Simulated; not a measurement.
# The substitutional impurity Si_Ca in CaO (Fm-3m) at charge −1, part 2 of 2

Aim: the structure, spin and electronic states of Si_Ca in CaO (Fm-3m) with charge −1. The model is a cell of 54 host atoms with 1 Ca taken out and 1 Si put in.

Plane-wave PAW DFT, r2SCAN; relaxation and single points of a defect supercell at fixed charge in a uniform background.

So far. Step 2 (Geometry, r2SCAN): Among the atoms that came to bonding distance: O28–Si51 1.83 Å (from 2.40); O32–Si51 1.83 Å (from 2.40); O44–Si51 1.83 Å (from 2.40).

### 3. Single point on the relaxed structure

Level of this step: plane-wave PAW DFT, r2SCAN; single point of a charged defect supercell on the structure relaxed with r2SCAN; PAW set soft_1.

The relaxed structure is kept and the sampling changed to a 2×2×2 shifted mesh. This run also reports how far each state near the gap is spread, and the spin density at the nuclei.

The sampling is now a 2×2×2 shifted mesh.

File qm1_M1.point/input.yaml:

```yaml
crystal:
  checkpoint: "../qm1_M1.relax.run"
  host: checkpoint
total_charge: -1
basis:
  ecutwfc: 500
  xc_grid: 2
hamiltonian:
  xc: r2scan
  pseudopotentials: { kind: paw, paw: { folder: soft_1 } }
kpoints:
  mp_grid: { grid: [2, 2, 2], shift: [0.5, 0.5, 0.5] }
magnetization:
  spin_polarized: true
  initial_magnetization: 1
  spin_locking: { lock_magnetization: hard }
scf:
  occupations: { method: fermi_dirac, width: 0.01 }
  max_iter: 100
output:
  forces: true
  eigenvalues: true
  charged_corrections:
    epsilon: 3.85
    static_epsilon: 16.67
    defect_position: [0.666667, 0.666667, 0.333333]
  eigenstates: { localisation: true }
  populations: true
  efg: {}
  band_densities: [{ bands: [v1, v1] }, { bands: [c1, c1] }]
  write_density: true
  write_potential: true
  volumetric_format: npy
checkpoint:
  read: "../qm1_M1.relax.run"
  write: "../qm1_M1.point.run"
  compress: false
  write_wavefunctions: false
  write_every: 100000
```

Launch:

```sh
$ dft run input.yaml --threads 4 --pin off --max-ram 15073MiB --backend cpu --events-out ev --progress --plain --runs-dir out
```

Numbers of over 12 decimals in the logs are rounded to 6 here.

What it wrote:

```text
[...]
Warning: the atoms were moved onto the symmetric positions of the space group found under crystal.symmetry.tolerance 1.0e-5 (fractional; [...]
[...]
Warning: checkpoint.read: the run can stay near the saved state's solution: 40 site(s) moved relative to the saved geometry (max |Δs| = 7.691e-6 fractional); [...]
crystal.checkpoint: the structure is that of <dir>, a `relax` run, at its step 17: its result, under r2scan at a charge of -1 e; 54 atoms read, 0 with a starting moment; crystal.structure_sha256 for this input is
[...]
Crystal: 54 atoms, lattice volume = 744.345 Å³
Basis set: ecut = 500 eV, 18883 PW (Γ), exchange–correlation on 150×150×150 points (8 copies of the dense FFT grid, shifted against one another)
Bands: 268, of which v1, the nominal top of the filled ones, is band 214 counted from 1 (213 counted from 0)
Symmetry: 2 space group operations
[...]
k-points: 3 of 8 (time reversal used)
[...]
Starting moments: Σ|m| = 1 μB on 54 of 54 sites; this step starts from the density that it was given
[...]
SCF iter  10: F=-63441.054209 eV  HF=-63441.054209 eV  |F-HF|=4.42e-9  |Δ(HF+E_count)|=   7.26e-9  Δρ=8.31e-7 (↑8.07e-7 ↓8.31e-7)  dr2=9.25e-9  dr2_τ=3.62e-10  dr2_m=8.29e-11  M=1.000 μB ∫|m|=1.112 μB  ethr=7.83e-12  ⟨swp⟩=6.3  Hψ=7261  notcnv=0
SCF 1 converged in 10 iterations: F = -63441.054209 eV  dr2 = 9.25e-9
[...]
this state was not tested for a lower state beside it, because the mixer in use, unlike msr1, does not test its closes by its own steps (another_mixer; see scf.mixing.algorithm and scf.lower_state_search)
SCF converged after 10 iterations
Magnetization: 1.0000 μB (214.0000 up, 213.0000 down)
Absolute magnetization: 1.1126 μB (∫|ρ↑−ρ↓|, with the PAW one-centre terms)
[...]
Per-site moments (μB) at R_I (Å): [(0.00965175, 0.898851), (-0.00135595, 0.989325), (0.016416, 0.988277), [... 51 left out ...]
Free energy (F): -63441.054209 eV
[...]
Internal energy: -63441.051845 eV  (E = F + TS)
E sigma→0 (E₀):  -63441.053027 eV
Entropy (-TS):   -0.002364 eV (-0.044 meV/atom)
Fermi energy:    11.930984 (↑ 12.019445, ↓ 10.931492) eV
[...]
--- Forces (eV/Å), atoms counted from 1 ---
  atom   1  Ca     0.03349767     0.03349767    -0.05789899
  atom   2  O     -0.02362019    -0.02362019     0.02626694
  [... 12 atoms left out ...]
  atom  15  Ca    -0.02614195     0.02314760     0.02304392
  [... 12 atoms left out ...]
  atom  28  O     -0.02615174    -0.02615174    -0.03510111
  [... 3 atoms left out ...]
  atom  32  O     -0.02563411    -0.03506169    -0.02606696
  [... 1 atom left out ...]
  atom  34  O     -0.00842443     0.00269720     0.00280268
  [... 4 atoms left out ...]
  atom  39  Ca     0.02314760    -0.02614195     0.02304392
  [... 4 atoms left out ...]
  atom  44  O     -0.03506169    -0.02563411    -0.02606696
  [... 1 atom left out ...]
  atom  46  O      0.00269720    -0.00842443     0.00280268
  [... 3 atoms left out ...]
  atom  50  O      0.00259862     0.00259862    -0.00845091
  atom  51  Si     0.05426200     0.05426200     0.05466194
  [... 1 atom left out ...]
  atom  53  Ca     0.02339035     0.02339035    -0.02645248
  [... 1 atom left out ...]
  max |Σ_I F_I| component: 8.98e-3 eV/Å
--- PAW observables at the nuclei: V_zz in 10²¹ V/m², potentials from the cell's mean, atoms counted from 1 ---
  [... 28 lines on atoms farther from the defect left out ...]
  atom  15  Ca V_zz =    +1.955972   η = 0.3352   by run symmetry: allowed
            electrostatic potential = -2216.589093 V   contact ρ = 41613.857606 e/Å³   contact ρ_s (e/Å³): all electrons -0.016203, valence +0.004111
  [... 24 lines on atoms farther from the defect left out ...]
  atom  28  O  V_zz =    +5.368407   η = 0.1618   by run symmetry: allowed
[...]
atom  32  O  V_zz =    +5.368948   η = 0.1617   by run symmetry: allowed
[...]
atom  34  O  V_zz =    -2.349915   η = 0.0536   by run symmetry: allowed
[...]
atom  39  Ca V_zz =    +1.955972   η = 0.3352   by run symmetry: allowed
[...]
atom  44  O  V_zz =    +5.368948   η = 0.1617   by run symmetry: allowed
[...]
atom  46  O  V_zz =    -2.349915   η = 0.0536   by run symmetry: allowed
[...]
atom  50  O  V_zz =    -2.351012   η = 0.0532   by run symmetry: allowed
[...]
atom  51  Si V_zz =    -7.271500   η = 0.0002   by run symmetry: allowed
[...]
atom  53  Ca V_zz =    +1.957132   η = 0.3311   by run symmetry: allowed
[...]
--- Charged-cell corrections in eV (Makov–Payne, q = -1.000 e, ε = 3.850 of the electrons, 16.670 with the ions) ---
[...]
E_corr1          = +0.595995  (monopole, q²α_M/2εL)
  F Makov-Payne    = n/a  (the rows are of the electrons' constant alone; dft place-levels tells what screens the charge)
[...]
--- Band table (eV; the first three rows and the last of 6) ---
[...]
[... further k-points left out ...]
--- Löwdin populations: 54 sites ---
  site symbol       q [e]    m [muB]
     0     Ca      8.3312     0.0009
     1      O      7.3655    -0.0024
  [... 12 atoms left out ...]
    14     Ca      8.3394     0.0013
  [... 12 atoms left out ...]
    27      O      7.1140    -0.0008
  [... 3 atoms left out ...]
    31      O      7.1141    -0.0008
  [... 1 atom left out ...]
    33      O      7.3546    -0.0005
  [... 4 atoms left out ...]
    38     Ca      8.3394     0.0013
  [... 4 atoms left out ...]
    43      O      7.1141    -0.0008
  [... 1 atom left out ...]
    45      O      7.3546    -0.0005
  [... 3 atoms left out ...]
    49      O      7.3546    -0.0005
    50     Si      3.3939     0.0017
  [... 1 atom left out ...]
    52     Ca      8.3394     0.0013
  [... 1 atom left out ...]
  spilling = 0.020434 (of n_electrons = 427.000000)
--- Band densities, each state counted as filled ---
  window                                       electrons  max residual (eV)  cut levels
  bands: [v1, v1]                    1.000000 + 1.000000             1.5e-4           0
  bands: [c1, c1]                    1.000000 + 1.000000             1.6e-4           2
```

The job ended after 3.1 min (4 threads of Arm Neoverse V2, shared host; peak memory 5.2 GiB; 12 min of CPU time).

Reading the cycles: dr2 is the Hartree energy of the density residual (eV), the measure of convergence; HF is the Harris–Foulkes estimate of the energy, which meets the free energy F at convergence.

Under r2SCAN at a 2×2×2 shifted mesh the largest force component on this structure is 0.09 eV/Å.

States next to the filling edge at the first k-point, on the run's own zero (eigenstates.tsv). The participation number counts the atoms that a state is spread over, of 54; bands count from 0.

```tsv
spin	band	energy (eV)	occupation	participation	largest share on	share
down	207	7.028	1.00	23.9	O34	0.07
down	208	7.068	1.00	16.7	O34	0.13
down	209	7.068	1.00	16.7	O50	0.16
down	210	7.270	1.00	8.6	O50	0.29
down	211	7.270	1.00	8.6	O34	0.22
down	212	9.972	1.00	4.5	Si51	0.43
down	213	12.060	0.00	43.8	Ca5	0.04
down	214	12.090	0.00	43.7	Ca27	0.03
down	215	12.090	0.00	43.7	Ca31	0.03
down	216	12.498	0.00	40.5	Ca7	0.05
down	217	12.566	0.00	39.7	Ca29	0.06
up	208	7.068	1.00	16.7	O34	0.13
up	209	7.068	1.00	16.7	O50	0.16
up	210	7.270	1.00	8.7	O50	0.29
up	211	7.270	1.00	8.7	O34	0.22
up	212	9.968	1.00	4.5	Si51	0.43
up	213	12.002	0.85	43.7	Ca5	0.04
up	214	12.045	0.07	43.7	Ca27	0.03
up	215	12.045	0.07	43.7	Ca29	0.03
up	216	12.443	0.00	40.3	Ca7	0.05
up	217	12.521	0.00	39.6	Ca29	0.06
up	218	12.521	0.00	39.6	Ca7	0.06
```

Valence electrons by atom (Löwdin), nearest atoms first, with the excess over far atoms of the same element, which can also hold differences between inequivalent host sites (the log counts sites from 0):

```tsv
atom	distance from the centre (Å)	electrons	excess
Si51	0.51	3.394	-
O28	2.11	7.114	-0.253
O44	2.11	7.114	-0.253
O32	2.11	7.114	-0.253
O46	2.70	7.355	-0.013
O34	2.70	7.355	-0.013
O50	2.70	7.355	-0.013
Ca53	3.25	8.339	0.004
```

The atoms' spheres hold 0.34 of the 1 μB, none over 0.02 μB.

Isotropic hyperfine couplings from the contact spin densities (Fermi contact term with core polarisation, no dipolar part), the largest:

```tsv
atom	isotope	distance from the centre (Å)	contact spin density (e/Å³)	A (MHz)
Ca5	43Ca	5.87	-0.0410	1.8
Ca31	43Ca	5.85	-0.0380	1.7
Ca43	43Ca	5.85	-0.0380	1.7
Ca27	43Ca	5.86	-0.0379	1.7
Ca3	43Ca	5.86	-0.0378	1.7
Ca25	43Ca	5.87	-0.0377	1.7
Ca17	43Ca	5.86	-0.0377	1.7
Ca41	43Ca	5.86	-0.0377	1.7
Ca7	43Ca	4.80	-0.0299	1.3
Ca19	43Ca	4.80	-0.0299	1.3
```

Valence density in the ac plane at fractional y = 0.667, through the centre, with atoms of Ca and Si within 0.45 Å of it. It is the smooth field of the valence electrons, not physical close to the nuclei.

Ten even steps from '_' (0.1 e/Å³) to '@' (6.3 e/Å³), each cell a mean:
```
%%##--__________--##%%**..________..++@@%%==__________..++
::--..____________::----..__________..--++--______________
__________________________________________________________
__________________________________________________________
__________________________________________________________
________________....__________________________________....
==..__________..==++--..__________::==--..__________..==**
@@++..________..++@@@@==__________--##@@**..________..==@@
@@##--__________::**%%**::________..++@@@@==__________..++
----::____________..----..__________..==++--..__________..
________________________________________....______________
__________________________________________________________
__________________________________________________________
________________..____________________________________....
--____________::++++::______________________________::++++
%%--__________::##@@##::____________________________::**@@
%%++..__________==%%%%++..____________________________--##
----..____________::==--..______________________________..
__________________________________________________________
__________________________________________________________
__________________________________________________________
________________....__________________________________....
++..__________::++++--____________--==--..__________..==**
@@**..________..**@@%%==__________--%%@@**..__________==@@
```
Columns run along a (10.2 Å), rows up along c (10.2 Å). Atoms in or near the plane, at fractional coordinates: Ca at (0.00, 0.00), Ca at (0.99, 0.33), Ca at (0.00, 0.66), Ca at (0.33, 0.00), Ca at (0.32, 0.33), Ca at (0.34, 0.66), Ca at (0.66, 0.99), Si at (0.65, 0.31), Ca at (0.67, 0.65).

Electrostatic potential energy in the ac plane at fractional y = 0.667, through the centre, with atoms of Ca and Si within 0.45 Å of it. With pseudopotentials it is smooth inside the atoms' cores, unlike the true potential.

Ten even steps from '_' (-58 eV) to '@' (12 eV), each cell a mean:
```
__..++%%@@@@@@%%++..__::**%%@@@@@@**::____==##@@@@@@%%**--
++++**%%@@@@@@@@%%**====**%%@@@@@@%%##==--==##@@@@@@@@@@##
%%%%%%@@@@@@@@@@@@@@%%%%%%@@@@@@@@@@@@%%####%%@@@@@@@@@@@@
@@@@@@@@@@@@@@@@@@@@@@@@@@@@@@@@@@@@@@@@@@@@@@@@@@@@@@@@@@
@@@@@@@@@@@@@@@@@@@@@@@@@@@@@@@@@@@@@@@@@@@@@@@@@@@@@@@@@@
%%@@@@@@@@@@%%%%####%%@@@@@@@@@@%%%%##%%@@@@@@@@@@@@%%####
--**%%@@@@@@%%**--::==##@@@@@@@@%%++--==##%%@@@@@@%%##--::
__::**@@@@@@@@##::____--##@@@@@@%%==____::**%%@@@@@@##--__
__..++%%@@@@@@%%++..__..++%%@@@@@@**::____--##@@@@@@%%**::
====**%%@@@@@@@@%%**====**%%@@@@@@%%##==::==##@@@@@@@@%%##
%%%%%%%%@@@@@@@@@@@@%%%%%%@@@@@@@@@@@@%%####%%@@@@@@@@@@@@
@@@@@@@@@@@@@@@@@@@@@@@@@@@@@@@@@@@@@@@@@@@@@@@@@@@@@@@@@@
@@@@@@@@@@@@@@@@@@@@@@@@@@@@@@@@@@@@@@@@@@@@@@@@@@@@@@@@@@
%%@@@@@@@@@@%%######%%@@@@@@@@@@@@@@@@@@@@@@@@@@@@%%######
==##@@@@@@@@%%++::--++%%@@@@@@%%##****%%@@@@@@@@@@%%++::::
__==##@@@@@@%%++____..++%%@@@@%%++==++++##@@@@@@@@%%**..__
__::**%%@@@@@@##--____--##@@@@@@##==##**++%%@@@@@@@@%%++..
====**%%@@@@@@@@%%++==++##@@@@@@%%**==++==##@@@@@@@@@@%%**
%%%%%%@@@@@@@@@@@@%%%%%%%%@@@@@@@@@@##****%%@@@@@@@@@@@@@@
@@@@@@@@@@@@@@@@@@@@@@@@@@@@@@@@@@@@@@@@@@@@@@@@@@@@@@@@@@
@@@@@@@@@@@@@@@@@@@@@@@@@@@@@@@@@@@@@@@@@@@@@@@@@@@@@@@@@@
##@@@@@@@@@@%%######%%@@@@@@@@@@%%####%%@@@@@@@@@@@@%%****
--**%%@@@@@@%%**::::==##@@@@@@@@##++--==**%%@@@@@@%%##--..
__::**%%@@@@%%**..____==%%@@@@@@%%==____::**%%@@@@@@##--__
```
Columns run along a (10.2 Å; values clipped at the 3rd and 97th percentile), rows up along c (10.2 Å). Atoms in or near the plane, at fractional coordinates: Ca at (0.00, 0.00), Ca at (0.99, 0.33), Ca at (0.00, 0.66), Ca at (0.33, 0.00), Ca at (0.32, 0.33), Ca at (0.34, 0.66), Ca at (0.66, 0.99), Si at (0.65, 0.31), Ca at (0.67, 0.65).

From the caveats of place-levels on the r2SCAN run of this state at a 2×2×2 shifted mesh, each cut to its opening words:

- charge −1 (1 μB): it parts from the run at its places by a charge that spreads by about 3.1 Å along one vector (1.4 Å or more is wide), by its potential at epsilon 3.85, taken [...]
- charge −1 (1 μB): a band-filling correction moves a carrier to the host's band edge, which changes its energy by -0.443 eV
- charge −1 (1 μB): its alignment with the host at atomic sites is doubtful: the cell is too small to show whether the defect's potential has decayed: take a larger one
- charge −1 (1 μB): the far atoms show a dipole or second moment of the defect's charge, for which the correction takes or leaves out 0.183 eV: further moments aren't read, and [...]
- charge −1 (1 μB): its moments are held at its close (magnetization.spin_locking), by a field of 0.080 eV a Bohr magneton, and its energy and levels are of the state that this [...]
- charge −1 (1 μB): flagged: stability check not made

### 4. What came out

```json
{"charge": "−1", "total moment": "1.00 μB, locked in the input", "energy gained in the first finished relaxation of this state as set up": "1.65 eV, from the randomly displaced start", "largest displacement from the ideal sites": "0.51 Å", "neighbours of Si51": "O 1.83, O 1.83, O 1.83, O 3.02, O 3.02, O 3.02 Å", "move of Si51 off its site": "0.51 Å", "states at the filling edge": "filled in part"}
```

**Reading.** At charge −1 the cell relaxes by 1.65 eV from its start (a figure that depends in part on that start) in its first finished relaxation; after the last one (r2SCAN) atoms stand up to 0.51 Å from the ideal sites. place-levels (r2SCAN) holds charge −1 at 1 μB, and puts (0/−1) at 4.23 eV (with band filling) above the valence top, with a gap of 4.20 eV. The energy fell by 1.647 eV from the randomly displaced start; against the sites as typed, Si51 ends farthest off, by 0.51 Å, once the mean shift is taken out. Against a neutral run at the same places, place-levels reads the difference in charge as wide (3.12 Å where it is widest against the cell, wide from 1.44 Å); the carrier so read can be that of either run. Under r2SCAN at a 2×2×2 shifted mesh, some levels at the filling edge are filled in part, under a smearing of 0.01 eV. Under r2SCAN at a 2×2×2 shifted mesh, the place-levels run that reads this state adds a band-filling term of -0.44 eV, which it does where it finds carriers beyond a band edge of the host. Under r2SCAN the spin or a carrier reads as spread out; as far as it is, those hyperfine couplings shrink as the cell grows and aren't those of a centre alone. Limits: r2SCAN makes the gap too small and tends to spread out bound carriers.

[Logs are printed without paths, hosts, clocks, repeated set-up lines and the standing remarks that a program may print on its own settings, such as how far it seeks lower states.]

[Hosts, paths, dates, database ids (printed as entryN), source tags and the programs' standing remarks are cut or masked in the printed files.]

[A defect's name tells the site on which it was built; relaxed atoms can leave that site.]

[For some hosts the program warned that the k-mesh of the response run may be too coarse for force constants and the static dielectric constant; such warnings are not shown here.]
